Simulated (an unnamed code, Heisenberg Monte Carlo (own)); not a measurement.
**hypothetical GdNiN: the spin model worked by hand**

The couplings of hypothetical GdNiN come from one DFT run. What ordering temperature do they give in mean field, and can the program's values be reproduced by hand?

Program: the unnamed code. Level of theory: PBE with U = 6 eV on Gd f and U = 6 eV on Ni d; plane-wave spin-polarised DFT, collinear, default PAW files, exchange couplings from one run's states. Results are calculated unless marked as measured.

In doubt: couplings from runs with rigid moments are approximate, which bears on exchange couplings and what follows from them.

**1. The starting structure**

It takes space group P-6m2 (No. 187, hexagonal). Conventional cell: a = 3.648 Å, b = 3.648 Å, c = 3.531 Å, α = 90.00°, β = 90.00°, γ = 120.00°. Nearest to Gd lie 6 Ni at 2.75 Å and 6 N at 2.75 Å. Nearest to N lie 3 Ni at 2.11 Å and 6 Gd at 2.75 Å. Nearest to Ni lie 3 N at 2.11 Å. Relaxed from a cell built as: invented: GdPPt (P-6m2) with N for P, Ni for Pt. Farther neighbours and most contacts between anions are not listed.

**2. What the run gave**

The input, input.yaml:

```yaml
crystal:
  lattice:
    - [3.64810652, 0.0, 0.0]
    - [-1.82405326, 3.15935292, 0.0]
    - [0.0, 0.0, 3.53122583]
  atoms:
    - { symbol: Gd, position: [0.0, 0.0, 0.0], spin: 7.0 }
    - { symbol: "N", position: [0.66666667, 0.33333333, 0.5] }
    - { symbol: Ni, position: [0.33333333, 0.66666667, 0.5] }
magnetization:
  spin_polarized: true
kpoints:
  mp_grid: { grid: [10, 10, 10] }
  band_path:
    path:
      - [0.0, 0.0, 0.0]
      - [0.5000000001, -2.0e-10, 0.0]
      - [0.3333333334, 0.3333333331, 0.0]
      - [0.0, 0.0, 0.0]
      - [0.0, 0.0, 0.5]
      - [0.5000000001, -2.0e-10, 0.5]
      - [0.3333333334, 0.3333333331, 0.5]
    npoints: 11
hamiltonian:
  xc: pbe
  hubbard:
    sites:
      - { species: Gd, l: f, u_eff: 6.0, starting_ns: occupation_matrices }
      - { species: Ni, l: d, u_eff: 6.0, starting_ns: occupation_matrices }
    projectors: ortho-atomic
scf:
  occupations: { method: fermi_dirac, width: 0.05 }
  lower_state_search: "off"
output:
  write_bands: true
  eigenstates:
    nscf_kmesh: { grid: [10, 10, 10] }
    top_band: c63
    exchange_couplings: { magnetic: [{ species: Gd }] }
checkpoint:
  read: ground.run
```

On the command line:

```sh
dft run input.yaml --threads 2 --pin off --max-ram 5120MiB --backend cpu --events-out ev --progress --plain --runs-dir out
```

Numbers of over 12 decimals in the logs are rounded to 6 here.

The log of the run:

```text
[...]
k-point 1 ↑: bands = [... 17 lower, 11.9638, 12.5755, 13.8343, 13.8343, 14.9003, 16.5380, 16.5380, 16.5966, ... 4 higher]
  k-point 2 ↑: bands = [... 17 lower, 11.8912, 12.3176, 13.7576, 13.7576, 14.7661, 16.7370, 16.7370, 17.3439, ... 4 higher]
  k-point 83 ↓: bands = [... 17 lower, 17.4930, 19.9032, 20.0547, 20.0582, 20.1542, 20.1592, 20.2025, 20.2325, ... 4 higher]
Occupation matrices written to <dir>
[key lines of the parts left out:]
SCF converged after 18 iterations
Magnetization: 7.1183 μB (24.0591 up, 16.9409 down)
Free energy (F): -15554.365017 eV
Fermi energy:    16.676048 eV
```

Wall time 6.6 min (2 threads of Arm Neoverse V2, shared host); peak memory 1.9 GiB.

This run about the ferromagnetic state, at constrained moments, gave the couplings below. The convention is E = −Σ J_ij e_i·e_j over ordered pairs of unit vectors, so every pair counts twice and J > 0 favours parallel moments. The Gd atoms that carry the moments see the same couplings, so one of them stands for all; s is +1 for neighbours whose moment is parallel in this state and −1 for opposed ones.

| distance (Å) | neighbours z | s | J (meV) |
| --- | --- | --- | --- |
| 3.53 | 2 | +1 | 0.957 |
| 3.65 | 6 | +1 | 0.733 |
| 5.08 | 12 | +1 | 0.401 |
| 6.32 | 6 | +1 | 0.00031 |
| 7.06 | 2 | +1 | 0.33 |
| 7.24 | 12 | +1 | 0.0468 |
| 7.30 | 6 | +1 | -0.00394 |
| 7.95 | 12 | +1 | 0.121 |
| 8.11 | 12 | +1 | 0.0152 |
| 9.48 | 12 | +1 | 0.0172 |
| 9.65 | 12 | +1 | 0.0009 |
| 10.15 | 12 | +1 | 0.00923 |
| 10.28 | 24 | +1 | -0.00442 |
| 10.59 | 2 | +1 | 0.0865 |

Shells beyond 10.59 Å are left out: from this cut on the running sum stays, over the next shells, within 2.5 % of the sum out to 11.5 Å, so closeness to the program's value is partly built in; the exercise shows the formula.

**3. The molecular field**

Replace the neighbours of one spin by their thermal mean, ⟨e_j⟩ = s_j m ẑ. Since each pair enters the energy twice, the spin feels E = −h e_z with h = 2 J₀ m and J₀ = Σ z s J. A classical unit vector in this field has m = L(h/k_BT), and the Langevin function starts as L(x) ≈ x/3. A solution with m ≠ 0 first appears where 2 J₀/(3 k_BT) = 1.

| distance (Å) | z × s × J | term (meV) | running J₀ (meV) | 2 J₀/3k_B (K) |
| --- | --- | --- | --- | --- |
| 3.53 | 2 × (+1) × (0.957) | 1.91 | 1.91 | 14.8 |
| 3.65 | 6 × (+1) × (0.733) | 4.40 | 6.31 | 48.8 |
| 5.08 | 12 × (+1) × (0.401) | 4.81 | 11.1 | 86.1 |
| 6.32 | 6 × (+1) × (0.00031) | 0.00186 | 11.1 | 86.1 |
| 7.06 | 2 × (+1) × (0.33) | 0.66 | 11.8 | 91.2 |
| 7.24 | 12 × (+1) × (0.0468) | 0.562 | 12.3 | 95.5 |
| 7.30 | 6 × (+1) × (-0.00394) | -0.0236 | 12.3 | 95.3 |
| 7.95 | 12 × (+1) × (0.121) | 1.45 | 13.8 | 107 |
| 8.11 | 12 × (+1) × (0.0152) | 0.182 | 14.0 | 108 |
| 9.48 | 12 × (+1) × (0.0172) | 0.206 | 14.2 | 110 |
| 9.65 | 12 × (+1) × (0.0009) | 0.0108 | 14.2 | 110 |
| 10.15 | 12 × (+1) × (0.00923) | 0.111 | 14.3 | 111 |
| 10.28 | 24 × (+1) × (-0.00442) | -0.106 | 14.2 | 110 |
| 10.59 | 2 × (+1) × (0.0865) | 0.173 | 14.4 | 111 |

With k_B = 0.08617 meV/K: T = 2 × 14.35 / (3 × 0.08617) = 111 K. The program, summing all shells, gives 114 K.

**4. Spin waves**

A small precession e_i ∝ exp(iq·R_i) about the ferromagnet obeys ħω(q) = (2g/μ)[J(0) − J(q)], without damping, with g = 2, μ = 7.117 the moment in Bohr magnetons that a rotation carries, and J(q) = Σ J cos(q·R). At the point H, q = (0.333, 0.333, 0.500) in fractions of the reciprocal vectors:

| distance (Å) | z | Σ cos(q·R) | (z − Σ cos) × J (meV) |
| --- | --- | --- | --- |
| 3.53 | 2 | -2.00 | 3.83 |
| 3.65 | 6 | -3.00 | 6.60 |
| 5.08 | 12 | 6.00 | 2.41 |
| 6.32 | 6 | 6.00 | 2.4e-10 |
| 7.06 | 2 | 2.00 | 0 |
| 7.24 | 12 | -12.00 | 1.12 |
| 7.30 | 6 | -3.00 | -0.0355 |
| 7.95 | 12 | -6.00 | 2.18 |
| 8.11 | 12 | 6.00 | 0.0912 |
| 9.48 | 12 | 12.00 | 2.7e-8 |
| 9.65 | 12 | -6.00 | 0.0162 |
| 10.15 | 12 | -6.00 | 0.166 |
| 10.28 | 24 | 12.00 | -0.0530 |
| 10.59 | 2 | -2.00 | 0.346 |

The sum is 16.7 meV, so ħω = 4 × 16.66 / 7.117 = 9.37 meV. The program's branch has 9.45 meV there.

**5. What came out**

```json
{"J₀ from the table": "14.4 meV", "mean-field temperature by hand": "111 K", "mean-field temperature of the program": "114 K", "magnon at H, by hand and by the program": "9.37 and 9.45 meV"}
```

In words: The table gives J₀ = 14.4 meV and a mean-field temperature of 111 K, 2.2 % from the program's value. Summed by distance, the neighbours at 5.08 Å support the order most, with 4.81 meV. Fluctuations lower the estimate: 98.3 K by Tyablikov, 92.9 K by Monte Carlo (own code), smoothed heat-capacity peak and 103 K by its susceptibility peak, against 114 K in mean field.

What this leaves open: In sibling runs with other settings (the kind of rotation and the Hubbard U; 1 of 4 at rigid moments) the mean-field temperature, where this order stays the lowest by its couplings, runs from 63.7 to 109 K. This exercise is set only for crystals whose listed pairs give the program's mean-field value within 4 %, so that agreement is no test of the method. Temperatures are for classical spins of fixed length. Couplings of f moments are uncertain: rigid ones can be several times the constrained ones, and both can miss. The program's own search for lower states was off in the run that this rests on. The 4f shell is half filled, so it carries no orbital moment to first order.

[Logs and program files are shortened in this print: banners, set-up blocks, solver, clock and traceback lines can be left out without a mark of their own.]

[Logs are printed without paths, hosts, clocks, repeated set-up lines and the standing remarks that a program may print on its own settings, such as how far it seeks lower states.]

[Hosts, paths, dates, database ids (printed as entryN), source tags and the programs' standing remarks are cut or masked in the printed files.]

[Where a cell is said to come from a database of computed structures, the database is the Materials Project.]
